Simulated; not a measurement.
# RbFeF3: which magnetic order is lowest, part 2 of 2

Wanted: the moments of RbFeF3 and the energy of each order that was tried.

Plane-wave spin-polarised DFT; first run at PBEsol with U = 4.5 eV on Fe d; each input names its own settings.

So far, largest site moment (μB): step 2 (run 1 (ferro +)) 3.50; step 3 (start 2: antiferro q=(1/2,1/2,1/2) +−) 3.48.

## 4. Start 3: antiferro q=(0,0,1/2) +−

Level of this step: PBEsol with U = 4.5 eV on Fe d; plane-wave spin-polarised DFT, collinear, PAW, self-consistent single point; PAW set soft_1.

A self-consistent run from these starting moments shows which magnetic state they lead to.

To compare like with like, the orbital state of the lowest run so far is carried over.

This order needs a doubled cell of 10 atoms.

This run holds the same structure in another cell (a 8.441 → 4.221 Å, b 5.969 → 4.221 Å, c 5.969 → 8.441 Å, α 60.0 → 90.0°, β 45.0 → 90.0°, γ 45.0 → 90.0°).

Contents of input.yaml:

```yaml
crystal:
  lattice:
    - [4.220695, 0.0, 0.0]
    - [0.0, 4.220695, 0.0]
    - [0.0, 0.0, 8.44139]
  atoms:
    - { symbol: Rb, position: [0.0, 0.0, 0.0] }
    - { symbol: Rb, position: [0.0, 0.0, 0.5] }
    - { symbol: Fe, position: [0.5, 0.5, 0.25], spin: 4.0 }
    - { symbol: Fe, position: [0.5, 0.5, 0.75], spin: -4.0 }
    - { symbol: F, position: [0.0, 0.5, 0.25] }
    - { symbol: F, position: [0.0, 0.5, 0.75] }
    - { symbol: F, position: [0.5, 0.0, 0.25] }
    - { symbol: F, position: [0.5, 0.0, 0.75] }
    - { symbol: F, position: [0.5, 0.5, 0.0] }
    - { symbol: F, position: [0.5, 0.5, 0.5] }
magnetization:
  spin_polarized: true
kpoints:
  mp_grid: { grid: [6, 6, 3] }
hamiltonian:
  xc: pbesol
  hubbard:
    occupation_matrices:
      a1_more:
        matrix:
          - [0.9952, 0.0, 0.0, 0.0, 0.0]
          - [0.0, 0.998, 0.0, 0.0, 0.0]
          - [0.0, 0.0, 0.998, 0.0, 0.0]
          - [0.0, 0.0, 0.0, 0.9952, 0.0]
          - [0.0, 0.0, 0.0, 0.0, 0.998]
      a1_less:
        matrix:
          - [0.0856, 0.0023, 0.0, -0.0026, 0.0]
          - [0.0023, 0.0282, 0.0, 0.0041, 0.0]
          - [0.0, 0.0, 0.5122, 0.0, -0.4834]
          - [-0.0026, 0.0041, 0.0, 0.0825, 0.0]
          - [0.0, 0.0, -0.4834, 0.0, 0.5121]
    sites:
      - { site: 2, l: d, u_eff: 4.5, starting_ns: [{ spin: up, occupation_matrix: a1_more }, { spin: down, occupation_matrix: a1_less }] }
      - { site: 3, l: d, u_eff: 4.5, starting_ns: [{ spin: up, occupation_matrix: a1_less }, { spin: down, occupation_matrix: a1_more }] }
    projectors: ortho-atomic
  pseudopotentials: { kind: paw, paw: { folder: soft_1 }, xc_functional: pbe }
scf:
  occupations: { method: fermi_dirac, width: 0.05 }
  lower_state_search: "off"
checkpoint:
  write: ground.run
  compress: false
  write_wavefunctions: false
  write_every: 100000
```

Run with:

```bash
> dft run input.yaml --threads 4 --pin off --max-ram 8192MiB --backend cpu --events-out ev --progress --plain --runs-dir out
```

Numbers of over 12 decimals in the logs are rounded to 6 here.

Output:

```text
[...]
Crystal: 10 atoms, lattice volume = 150.377 Å³
Basis set: ecut = 420 eV, 2881 PW (Γ)
Bands: 60, of which v1, the nominal top of the filled ones, is band 46 counted from 1 (45 counted from 0)
Symmetry: 4 space group operations
k-points: 40 of 108
[...]
Starting moments: Σ|m| = 8 μB on 2 of 10 sites
[...]
Free energy (F): -20138.639720 eV
[...]
Internal energy: -20138.639720 eV  (E = F + TS)
E sigma→0 (E₀):  -20138.639720 eV
Fermi energy:    7.526052 eV
[...]
--- Specified on-site occupations, and those of the state reported ---
  electrons in the specified blocks: 12.4100 specified, 12.4011 found
[...]
Occupation matrices written to <dir>
[key lines of the parts left out:]
SCF converged after 13 iterations
Magnetization: 0.0000 μB (46.0000 up, 46.0000 down)
```

Run time: 8.9 s. Hardware: 4 threads of Arm Neoverse V1, shared host; peak memory 0.87 GiB.

Site moment by atom:

| atom | site moment (μB) |
| --- | --- |
| Rb1 | 0.00 |
| Rb2 | 0.00 |
| Fe3 | 3.49 |
| Fe4 | -3.49 |
| F5 | 0.05 |
| F6 | -0.05 |
| F7 | 0.04 |
| F8 | -0.04 |
| F9 | 0.00 |
| F10 | 0.00 |

The run ends antiferromagnetic, with moments up to 3.49 μB, 2.24 meV an atom below the first run in free energy.

## 5. Start 4: antiferro q=(0,1/2,1/2) +−

A self-consistent run from these starting moments shows which magnetic state they lead to.

The shells start from the occupation matrices of the lowest run so far, in the hope that the orders share one orbital state.

This order needs a doubled cell of 10 atoms.

This run holds the same structure in another cell (b 4.221 → 8.441 Å, c 8.441 → 5.969 Å, α 90.0 → 45.0°).

input.yaml, the sections that differ from step 4:

```yaml
crystal:
  lattice:
    - [4.220695, 0.0, 0.0]
    - [0.0, 8.44139, 0.0]
    - [0.0, 4.220695, 4.220695]
  atoms:
    - { symbol: Rb, position: [0.0, 0.0, 0.0] }
    - { symbol: Rb, position: [0.0, 0.5, 0.0] }
    - { symbol: Fe, position: [0.5, 0.0, 0.5], spin: 4.0 }
    - { symbol: Fe, position: [0.5, 0.5, 0.5], spin: -4.0 }
    - { symbol: F, position: [0.0, 0.0, 0.5] }
    - { symbol: F, position: [0.0, 0.5, 0.5] }
    - { symbol: F, position: [0.5, 0.75, 0.5] }
    - { symbol: F, position: [0.5, 0.25, 0.5] }
    - { symbol: F, position: [0.5, 0.25, 0.0] }
    - { symbol: F, position: [0.5, 0.75, 0.0] }
kpoints:
  mp_grid: { grid: [6, 3, 6] }
# magnetization, hamiltonian, scf, checkpoint: as in step 4
```

Output:

```text
[...]
Crystal: 10 atoms, lattice volume = 150.377 Å³
Basis set: ecut = 420 eV, 2911 PW (Γ)
Bands: 60, of which v1, the nominal top of the filled ones, is band 46 counted from 1 (45 counted from 0)
Symmetry: 4 space group operations
k-points: 40 of 108
[...]
Starting moments: Σ|m| = 8 μB on 2 of 10 sites
[...]
Free energy (F): -20138.660881 eV
[...]
Internal energy: -20138.660881 eV  (E = F + TS)
E sigma→0 (E₀):  -20138.660881 eV
Fermi energy:    7.476899 eV
[...]
--- Specified on-site occupations, and those of the state reported ---
  electrons in the specified blocks: 12.4100 specified, 12.4090 found
[...]
Occupation matrices written to <dir>
[key lines of the parts left out:]
SCF converged after 13 iterations
Magnetization: 0.0000 μB (46.0000 up, 46.0000 down)
```

Elapsed: 7.7 s, on 4 threads; peak memory 0.9 GiB.

The run ends antiferromagnetic, with moments up to 3.48 μB, 4.36 meV an atom below the first run in free energy.

## 6. Order 5, typed as ferro +

An open shell under U can end in several orbital states, so this order is run again from the occupation matrices of the lowest run so far.

Contents of input.yaml:

```yaml
crystal:
  lattice:
    - [4.220695, 0.0, 0.0]
    - [0.0, 4.220695, 0.0]
    - [0.0, 0.0, 4.220695]
  atoms:
    - { symbol: Rb, position: [0.0, 0.0, 0.0] }
    - { symbol: Fe, position: [0.5, 0.5, 0.5], spin: 4.0 }
    - { symbol: F, position: [0.0, 0.5, 0.5] }
    - { symbol: F, position: [0.5, 0.0, 0.5] }
    - { symbol: F, position: [0.5, 0.5, 0.0] }
magnetization:
  spin_polarized: true
kpoints:
  mp_grid: { grid: [6, 6, 6] }
hamiltonian:
  xc: pbesol
  hubbard:
    occupation_matrices:
      a1_more:
        matrix:
          - [0.9952, 0.0, 0.0, 0.0, 0.0]
          - [0.0, 0.998, 0.0, 0.0, 0.0]
          - [0.0, 0.0, 0.998, 0.0, 0.0]
          - [0.0, 0.0, 0.0, 0.9952, 0.0]
          - [0.0, 0.0, 0.0, 0.0, 0.998]
      a1_less:
        matrix:
          - [0.0856, 0.0023, 0.0, -0.0026, 0.0]
          - [0.0023, 0.0282, 0.0, 0.0041, 0.0]
          - [0.0, 0.0, 0.5122, 0.0, -0.4834]
          - [-0.0026, 0.0041, 0.0, 0.0825, 0.0]
          - [0.0, 0.0, -0.4834, 0.0, 0.5121]
    sites:
      - { site: 1, l: d, u_eff: 4.5, starting_ns: [{ spin: up, occupation_matrix: a1_more }, { spin: down, occupation_matrix: a1_less }] }
    projectors: ortho-atomic
  pseudopotentials: { kind: paw, paw: { folder: soft_1 }, xc_functional: pbe }
scf:
  occupations: { method: fermi_dirac, width: 0.05 }
  lower_state_search: "off"
checkpoint:
  write: ground.run
  compress: false
  write_wavefunctions: false
  write_every: 100000
```

Output:

```text
[...]
Crystal: 5 atoms, lattice volume = 75.189 Å³
Basis set: ecut = 420 eV, 1419 PW (Γ)
Bands: 30, of which v1, the nominal top of the filled ones, is band 23 counted from 1 (22 counted from 0)
Symmetry: 4 space group operations
k-points: 80 of 216
[...]
Starting moments: Σ|m| = 4 μB on 1 of 5 sites
[...]
Free energy (F): -10069.308659 eV
[...]
Internal energy: -10069.308659 eV  (E = F + TS)
E sigma→0 (E₀):  -10069.308659 eV
Fermi energy:    7.426918 eV
[...]
--- Specified on-site occupations, and those of the state reported ---
  electrons in the specified blocks: 6.2050 specified, 6.1963 found
[...]
Occupation matrices written to <dir>
[key lines of the parts left out:]
SCF converged after 16 iterations
Magnetization: 4.0000 μB (25.0000 up, 21.0000 down)
```

The job ended after 12 s (4 threads; peak memory 0.57 GiB; 44 s of CPU time).

The run ends ferromagnetic, with moments up to 3.50 μB.

It ends on the same state as the earlier run of this order.

## 7. Energies of the orders

Lowest of the starts tried; no proof of the ground state. Ranking, by row:

| typed order | final state | order kept | energy over the lowest (meV an atom) | energy (meV a magnetic atom) | largest moment (μB) | net moment (μB a cell) | atoms |
| --- | --- | --- | --- | --- | --- | --- | --- |
| antiferro q=(1/2,1/2,1/2) +- | antiferromagnetic | yes | 0 | 0 | 3.476 | 0 | 10 |
| antiferro q=(0,1/2,1/2) +- | antiferromagnetic | yes | 1.898 | 9.488 | 3.483 | 0 | 10 |
| antiferro q=(0,0,1/2) +- | antiferromagnetic | yes | 4.014 | 20.07 | 3.491 | 0 | 10 |
| ferro + | ferromagnetic | yes | 6.254 | 31.27 | 3.499 | 4 | 5 |

## 8. Do the couplings give these energies?

Couplings from a run on the lowest state (constrained moments), the nearest shells, then any above a tenth of the largest J:

| pair | distance (Å) | mean J (meV) | range within the shell (meV) |
| --- | --- | --- | --- |
| Fe–Fe | 4.22 | -2.61 | 0.017 |
| Fe–Fe | 5.97 | -0.0327 | 0.0070 |
| Fe–Fe | 7.31 | -8.8e-4 | 0 |
| Fe–Fe | 8.44 | 0.0138 | 0 |
| Fe–Fe | 9.44 | 1.6e-4 | 0 |

With E = −Σ J e·e over ordered pairs, summed pair by pair out to 10.34 Å, the orders cost (meV a magnetic atom):

| typed order | self-consistent | from the couplings |
| --- | --- | --- |
| antiferro q=(1/2,1/2,1/2) +- | 0.0 | 0.0 |
| antiferro q=(0,1/2,1/2) +- | 9.5 | 9.9 |
| antiferro q=(0,0,1/2) +- | 20.1 | 20.3 |
| ferro + | 31.3 | 31.3 |

## 9. What came out

```yaml
lowest_state_found: antiferromagnetic (typed antiferro q=(1/2,1/2,1/2) +−)
largest_site_moment_in_that_state: 3.48 μB
net_moment_a_cell_in_that_state: 0 μB
next_state: antiferromagnetic, 9.49 meV a magnetic atom higher
```

**Reading.** Of the runs that finished, the antiferromagnetic state from the start «antiferro q=(1/2,1/2,1/2) +−» lies lowest, with moments up to 3.48 μB, 9.5 meV a magnetic atom below the next, another antiferromagnetic state. The moments on Fe change by no more than 1 % between the orders, so they keep their size. The couplings rank the orders as the self-consistent runs do; the largest miss is 0.415 meV, on an order at 9.49 meV.

To bear in mind: Only 4 distinct end states were reached, which is no proof of the ground state: further patterns and wavevectors are not in the ranking. The cell is a computed entry of a database, at its computed volume; whether it is the phase that this substance takes at low temperature was not checked, so the results belong to this structure alone. The program's own search for lower states was off in the run that this rests on.

[Logs and program files are shortened in this print: banners, set-up blocks, solver, clock and traceback lines can be left out without a mark of their own.]

[Logs are printed without paths, hosts, clocks, repeated set-up lines and the standing remarks that a program may print on its own settings, such as how far it seeks lower states.]

[Hosts, paths, dates, database ids (printed as entryN), source tags and the programs' standing remarks are cut or masked in the printed files.]

[Where a cell is said to come from a database of computed structures, the database is the Materials Project.]
